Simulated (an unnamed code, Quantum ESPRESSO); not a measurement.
# Optical response of a layer of HfS2 (model structure), part 3 of 4

A sheet has no bulk dielectric constant, so the results for HfS2 (model structure) are given per area. The cell was made here by substitution or stacking, whether or not such a phase is known. The cell is first relaxed with the unnamed code.

Quantum ESPRESSO 7.5; DFT, PBE, plane waves with norm-conserving potentials (PseudoDojo), scalar-relativistic, independent-particle optical response without local fields and without the non-local commutator.

So far. Step 3 (Ground state): There is a gap, 1.37 eV on this mesh (points off the mesh can give less), so no carriers' term is needed.

### 4. Ground state with the final occupations

Level of this step: DFT, PBE, plane waves with norm-conserving potentials (PseudoDojo), scalar-relativistic, ground state (Quantum ESPRESSO).

With the gap or the metal settled, the ground state is repeated with the fitting occupations, and the later steps take its density.

File scf.in:

```
&control
  calculation = 'scf'
  prefix = 'x'
  outdir = './tmp'
  pseudo_dir = './'
  verbosity = 'high'
/
&system
  ibrav = 0
  nat = 3
  ntyp = 2
  ecutwfc = 70
  occupations = 'fixed'
/
&electrons
  conv_thr = 1e-09
  electron_maxstep = 100
/
ATOMIC_SPECIES
  Hf 1.0 Hf.upf
  S 1.0 S.upf
CELL_PARAMETERS angstrom
  3.653831504796 -0.000080490869 0.000000000000
  1.826985459536 3.164270658867 0.000000000000
  0.000000000000 0.000000000000 18.805061010000
ATOMIC_POSITIONS crystal
  Hf 0.999665981400 0.999665981400 0.500000000000
  S 0.332999314733 0.332999314733 0.576812532700
  S 0.666332648067 0.666332648067 0.423187467300
K_POINTS automatic
  7 7 1 0 0 0
```

The run is started by

```bash
mpirun -n 4 pw.x -nk 4 -in scf.in
```

The program printed:

```text
[banner, memory and clock lines left out]

     G-vector sticks info

     bravais-lattice index     =            0
     lattice parameter (alat)  =       6.9047  a.u.
     unit-cell volume          =    1467.2327 (a.u.)^3
     number of atoms/cell      =            3
     number of atomic types    =            2
     number of electrons       =        24.00
     number of Kohn-Sham states=           12
     kinetic-energy cutoff     =      70.0000  Ry
     charge density cutoff     =     280.0000  Ry
     scf convergence threshold =      1.0E-09
     mixing beta               =       0.7000
     number of iterations used =            8  plain     mixing
     Exchange-correlation= PBE
                           (   1   4   3   4   0   0   0)

     celldm(1)=   6.904741  celldm(2)=   0.000000  celldm(3)=   0.000000
     celldm(4)=   0.000000  celldm(5)=   0.000000  celldm(6)=   0.000000

     crystal axes: (cart. coord. in units of alat)
               a(1) = (   1.000000  -0.000022   0.000000 )
               a(2) = (   0.500019   0.866014   0.000000 )
               a(3) = (   0.000000   0.000000   5.146669 )

     reciprocal axes: (cart. coord. in units 2 pi/alat)
               b(1) = (  0.999987 -0.577372  0.000000 )
               b(2) = (  0.000025  1.154701 -0.000000 )
               b(3) = ( -0.000000  0.000000  0.194300 )

     ./Hf.upf
     Pseudo is Norm-conserving + core correction, Zval = 12.0
     Generated using ONCVPSP code by D. R. Hamann
     Using radial grid of 1656 points,  8 beta functions with:
                l(1) =   0
                l(2) =   0
                l(3) =   1
                l(4) =   1
                l(5) =   2
                l(6) =   2
                l(7) =   3
                l(8) =   3

     ./S.upf
     Pseudo is Norm-conserving + core correction, Zval =  6.0
     Generated using ONCVPSP code by D. R. Hamann
     Using radial grid of 1146 points,  6 beta functions with:
                l(1) =   0
                l(2) =   0
                l(3) =   1
                l(4) =   1
                l(5) =   2
                l(6) =   2

     atomic species   valence    mass     pseudopotential
     Hf               12.00     1.00000     Hf( 1.00)
     S                 6.00     1.00000     S ( 1.00)

     No symmetry found

                                    s                        frac. trans.

     [... symmetry matrices left out ...]
   Cartesian axes

     site n.     atom                  positions (alat units)
         1        Hf     tau(   1) = (   1.4995180   0.8657031   2.5733345  )
         2        S      tau(   2) = (   0.4995053   0.2883749   2.9686631  )
         3        S      tau(   3) = (   0.9995117   0.5770390   2.1780058  )

   Crystallographic axes

     site n.     atom                  positions (cryst. coord.)
         1        Hf     tau(   1) = (  0.9996660  0.9996660  0.5000000  )
         2        S      tau(   2) = (  0.3329993  0.3329993  0.5768125  )
         3        S      tau(   3) = (  0.6663326  0.6663326  0.4231875  )

     number of k points=    25
                       cart. coord. in units 2pi/alat
        k(    1) = (   0.0000000   0.0000000   0.0000000), wk =   0.0408163
        k(    2) = (   0.0000036   0.1649572   0.0000000), wk =   0.0816327
        k(    3) = (   0.0000073   0.3299144   0.0000000), wk =   0.0816327
        k(    4) = (   0.0000109   0.4948717   0.0000000), wk =   0.0816327
        k(    5) = (   0.1428626   0.2474327   0.0000000), wk =   0.0816327
        k(    6) = (   0.1428662   0.4123899   0.0000000), wk =   0.0816327
        k(    7) = (   0.1428444  -0.5773534   0.0000000), wk =   0.0816327
        k(    8) = (   0.1428481  -0.4123962   0.0000000), wk =   0.0816327
        k(    9) = (   0.2856998  -0.6598352   0.0000000), wk =   0.0816327
        k(   10) = (  -0.1428553   0.0824818   0.0000000), wk =   0.0816327
        k(   11) = (   0.1428590   0.0824755   0.0000000), wk =   0.0816327
        k(   12) = (  -0.2857107   0.1649635   0.0000000), wk =   0.0816327
        k(   13) = (   0.2857179   0.1649509   0.0000000), wk =   0.0816327
        k(   14) = (  -0.4285660   0.2474453   0.0000000), wk =   0.0816327
        k(   15) = (   0.4285769   0.2474264   0.0000000), wk =   0.0816327
        k(   16) = (  -0.1428517   0.2474390   0.0000000), wk =   0.0816327
[...]
cryst. coord.
[...]
k(   18) = (  -0.2857143   0.1428571   0.0000000), wk =   0.0816327
        k(   19) = (   0.4285714   0.2857143   0.0000000), wk =   0.0816327
        k(   20) = (   0.5714286   0.1428571   0.0000000), wk =   0.0816327
        k(   21) = (  -0.4285714  -0.5714286   0.0000000), wk =   0.0816327
        k(   22) = (   0.4285714   0.1428571   0.0000000), wk =   0.0816327
        k(   23) = (  -0.2857143  -0.4285714   0.0000000), wk =   0.0816327
        k(   24) = (   0.7142857   0.2857143   0.0000000), wk =   0.0816327
        k(   25) = (  -0.4285714  -0.7142857   0.0000000), wk =   0.0816327

     Dense  grid:   116277 G-vectors     FFT dimensions: (  40,  40, 192)

     Initial potential from superposition of free atoms

     starting charge      23.9981, renormalised to      24.0000

     negative rho (up, down):  2.804E-05 0.000E+00
     Starting wfcs are   18 randomized atomic wfcs

     Self-consistent Calculation

     iteration #  1     ecut=    70.00 Ry     beta= 0.70
     Davidson diagonalization with overlap

------------------
     ethr =  1.00E-02,  avg # of iterations =  2.0

     total energy              =    -157.19241241 Ry
     estimated scf accuracy    <       0.25795590 Ry

     iteration #  2     ecut=    70.00 Ry     beta= 0.70
     Davidson diagonalization with overlap

------------------
     ethr =  1.07E-03,  avg # of iterations =  5.6

     total energy              =    -157.20923817 Ry
     estimated scf accuracy    <       0.58961698 Ry

     iteration #  3     ecut=    70.00 Ry     beta= 0.70
     Davidson diagonalization with overlap

------------------
     ethr =  1.07E-03,  avg # of iterations =  3.8

     total energy              =    -157.31537077 Ry
     estimated scf accuracy    <       0.00625858 Ry

     iteration #  4     ecut=    70.00 Ry     beta= 0.70
     Davidson diagonalization with overlap

------------------
     ethr =  2.61E-05,  avg # of iterations =  5.5

     negative rho (up, down):  3.126E-06 0.000E+00

     total energy              =    -157.32039053 Ry
     estimated scf accuracy    <       0.00680073 Ry

     iteration #  5     ecut=    70.00 Ry     beta= 0.70
     Davidson diagonalization with overlap

------------------
     ethr =  2.61E-05,  avg # of iterations =  2.9

     negative rho (up, down):  8.087E-07 0.000E+00

     total energy              =    -157.32181639 Ry
     estimated scf accuracy    <       0.00004066 Ry

     iteration #  6     ecut=    70.00 Ry     beta= 0.70
     Davidson diagonalization with overlap

------------------
     ethr =  1.69E-07,  avg # of iterations =  6.7

     negative rho (up, down):  4.069E-07 0.000E+00

     total energy              =    -157.32191970 Ry
     estimated scf accuracy    <       0.00040975 Ry

     iteration #  7     ecut=    70.00 Ry     beta= 0.70
     Davidson diagonalization with overlap

------------------
     ethr =  1.69E-07,  avg # of iterations =  3.8

     negative rho (up, down):  1.393E-07 0.000E+00

     total energy              =    -157.32188599 Ry
     estimated scf accuracy    <       0.00013512 Ry

     iteration #  8     ecut=    70.00 Ry     beta= 0.70
     Davidson diagonalization with overlap

------------------
     ethr =  1.69E-07,  avg # of iterations =  4.1

     negative rho (up, down):  1.007E-08 0.000E+00

     total energy              =    -157.32191346 Ry
     estimated scf accuracy    <       0.00000076 Ry

     iteration #  9     ecut=    70.00 Ry     beta= 0.70
     Davidson diagonalization with overlap

------------------
     ethr =  3.19E-09,  avg # of iterations =  6.6

     total energy              =    -157.32191590 Ry
     estimated scf accuracy    <       0.00000829 Ry

     iteration # 10     ecut=    70.00 Ry     beta= 0.70
     Davidson diagonalization with overlap

------------------
     ethr =  3.19E-09,  avg # of iterations =  2.0

     total energy              =    -157.32191433 Ry
     estimated scf accuracy    <       0.00000464 Ry

     iteration # 11     ecut=    70.00 Ry     beta= 0.70
     Davidson diagonalization with overlap

------------------
     ethr =  3.19E-09,  avg # of iterations =  5.3

     total energy              =    -157.32191513 Ry
     estimated scf accuracy    <       0.00000004 Ry

     iteration # 12     ecut=    70.00 Ry     beta= 0.70
     Davidson diagonalization with overlap

------------------
     ethr =  1.51E-10,  avg # of iterations =  5.2

     total energy              =    -157.32191516 Ry
     estimated scf accuracy    <          2.6E-09 Ry

     iteration # 13     ecut=    70.00 Ry     beta= 0.70
     Davidson diagonalization with overlap

------------------
     ethr =  1.08E-11,  avg # of iterations =  5.0

     total energy              =    -157.32191516 Ry
     estimated scf accuracy    <       0.00000001 Ry

     iteration # 14     ecut=    70.00 Ry     beta= 0.70
     Davidson diagonalization with overlap

------------------
     ethr =  1.08E-11,  avg # of iterations =  3.6

     total energy              =    -157.32191516 Ry
     estimated scf accuracy    <          1.0E-09 Ry

     iteration # 15     ecut=    70.00 Ry     beta= 0.70
     Davidson diagonalization with overlap

------------------
     ethr =  4.24E-12,  avg # of iterations =  4.5

     End of self-consistent calculation

          k = 0.0000 0.0000 0.0000 ( 14477 PWs)   bands (ev):

   -64.2498 -32.8768 -32.7729 -32.7729 -14.9880 -13.6065  -6.2078  -4.8258
    -4.8258  -3.0615  -2.2424  -2.2424

     occupation numbers
     1.0000   1.0000   1.0000   1.0000   1.0000   1.0000   1.0000   1.0000
     1.0000   1.0000   1.0000   1.0000

          k = 0.0000 0.1650 0.0000 ( 14506 PWs)   bands (ev):

   -64.2487 -32.8703 -32.8070 -32.7806 -14.7656 -13.6238  -5.9683  -5.2071
    -4.7143  -3.4228  -2.7214  -2.6988

     occupation numbers
     1.0000   1.0000   1.0000   1.0000   1.0000   1.0000   1.0000   1.0000
     1.0000   1.0000   1.0000   1.0000

          k = 0.0000 0.3299 0.0000 ( 14524 PWs)   bands (ev):

   -64.2463 -32.8830 -32.8551 -32.7978 -14.2359 -13.6428  -5.8891  -5.3884
    -4.7167  -4.5564  -3.2010  -2.8453

     occupation numbers
     1.0000   1.0000   1.0000   1.0000   1.0000   1.0000   1.0000   1.0000
     1.0000   1.0000   1.0000   1.0000

          k = 0.0000 0.4949 0.0000 ( 14540 PWs)   bands (ev):

   -64.2443 -32.9424 -32.8434 -32.8115 -13.9086 -13.4827  -6.7397  -5.2664
    -4.5833  -4.4444  -3.4179  -3.2915

     occupation numbers
     1.0000   1.0000   1.0000   1.0000   1.0000   1.0000   1.0000   1.0000
     1.0000   1.0000   1.0000   1.0000

     [... further k points left out ...]

     highest occupied level (ev):    -2.2424

!    total energy              =    -157.32191516 Ry
     estimated scf accuracy    <          1.7E-10 Ry

     The total energy is the sum of the following terms:
     one-electron contribution =    -670.28752358 Ry
     hartree contribution      =     334.33373698 Ry
     xc contribution           =     -41.21126571 Ry
     ewald contribution        =     219.84313715 Ry

     convergence has been achieved in  15 iterations

     XML data file, charge density, pseudopotentials, collected wavefunctions

```

Hardware: 4 MPI ranks of Arm Neoverse V2, shared host.

### 5. Bands on the whole mesh, 18×18×1

At the fixed density, many empty bands are solved on the mesh of the response, since the spectrum sums over them.

This step: DFT, PBE, plane waves with norm-conserving potentials (PseudoDojo), scalar-relativistic, bands at fixed density (Quantum ESPRESSO 7.5).

nscf.in, as its differences from scf.in of step 4:

```diff
@@ -1,3 +1,3 @@
 &control
-  calculation = 'scf'
+  calculation = 'nscf'
   prefix = 'x'
@@ -5,3 +5,2 @@
   pseudo_dir = './'
-  verbosity = 'high'
 /
@@ -13,2 +12,5 @@
   occupations = 'fixed'
+  nbnd = 44
+  nosym = .true.
+  noinv = .true.
 /
@@ -17,2 +19,3 @@
   electron_maxstep = 100
+  diago_full_acc = .true.
 /
@@ -30,2 +33,2 @@
 K_POINTS automatic
-  7 7 1 0 0 0
+  18 18 1 0 0 0
```

The run is started by

```bash
mpirun -n 4 pw.x -nk 4 -in nscf.in
```

The program printed:

```text
[banner, memory and clock lines left out]

     Atomic positions and unit cell read from directory:

     G-vector sticks info

     bravais-lattice index     =            0
     lattice parameter (alat)  =       6.9047  a.u.
     unit-cell volume          =    1467.2327 (a.u.)^3
     number of atoms/cell      =            3
     number of atomic types    =            2
     number of electrons       =        24.00
     number of Kohn-Sham states=           44
     kinetic-energy cutoff     =      70.0000  Ry
     charge density cutoff     =     280.0000  Ry
     Exchange-correlation= PBE
                           (   1   4   3   4   0   0   0)

     celldm(1)=   6.904741  celldm(2)=   0.000000  celldm(3)=   0.000000
     celldm(4)=   0.000000  celldm(5)=   0.000000  celldm(6)=   0.000000

     crystal axes: (cart. coord. in units of alat)
               a(1) = (   1.000000  -0.000022   0.000000 )
               a(2) = (   0.500019   0.866014   0.000000 )
               a(3) = (   0.000000   0.000000   5.146669 )

     reciprocal axes: (cart. coord. in units 2 pi/alat)
               b(1) = (  0.999987 -0.577372  0.000000 )
               b(2) = (  0.000025  1.154701 -0.000000 )
               b(3) = ( -0.000000  0.000000  0.194300 )

     ./Hf.upf
     Pseudo is Norm-conserving + core correction, Zval = 12.0
     Generated using ONCVPSP code by D. R. Hamann
     Using radial grid of 1656 points,  8 beta functions with:
                l(1) =   0
                l(2) =   0
                l(3) =   1
                l(4) =   1
                l(5) =   2
                l(6) =   2
                l(7) =   3
                l(8) =   3

     ./S.upf
     Pseudo is Norm-conserving + core correction, Zval =  6.0
     Generated using ONCVPSP code by D. R. Hamann
     Using radial grid of 1146 points,  6 beta functions with:
                l(1) =   0
                l(2) =   0
                l(3) =   1
                l(4) =   1
                l(5) =   2
                l(6) =   2

     atomic species   valence    mass     pseudopotential
     Hf               12.00     1.00000     Hf( 1.00)
     S                 6.00     1.00000     S ( 1.00)

     No symmetry found

   Cartesian axes

     site n.     atom                  positions (alat units)
         1        Hf     tau(   1) = (   1.4995180   0.8657031   2.5733345  )
         2        S      tau(   2) = (   0.4995053   0.2883749   2.9686631  )
         3        S      tau(   3) = (   0.9995117   0.5770390   2.1780058  )

     number of k points=   324

     Number of k-points >= 100: set verbosity='high' to print them.

     Dense  grid:   116277 G-vectors     FFT dimensions: (  40,  40, 192)

     The potential is recalculated from file :

     Starting wfcs are   18 randomized atomic wfcs +   26 random wfcs

     Band Structure Calculation
     Davidson diagonalization with overlap

     ethr =  4.17E-12,  avg # of iterations = 63.1

     End of band structure calculation

     Number of k-points >= 100: set verbosity='high' to print the bands.

     highest occupied, lowest unoccupied level (ev):    -2.2424   -0.9027

     XML data file, pseudopotentials, collected wavefunctions

[... left out ...]
ulation
     Davidson diagonalization with overlap

     ethr =  4.17E-12,  avg # of iterations = 63.1

     End of band structure calculation

     Number of k-points >= 100: set verbosity='high' to print the bands.

     highest occupied, lowest unoccupied level (ev):    -2.2424   -0.9027

     XML data file, pseudopotentials, collected wavefunctions

```

(Continued in part 4 of 4.)

[Machine, clock, banner and «Message from routine» lines are left out of the logs.]

[Logs are printed without paths, hosts, clocks, repeated set-up lines and the standing remarks that a program may print on its own settings, such as how far it seeks lower states.]

[Hosts, paths, dates, database ids (printed as entryN), source tags and the programs' standing remarks are cut or masked in the printed files.]
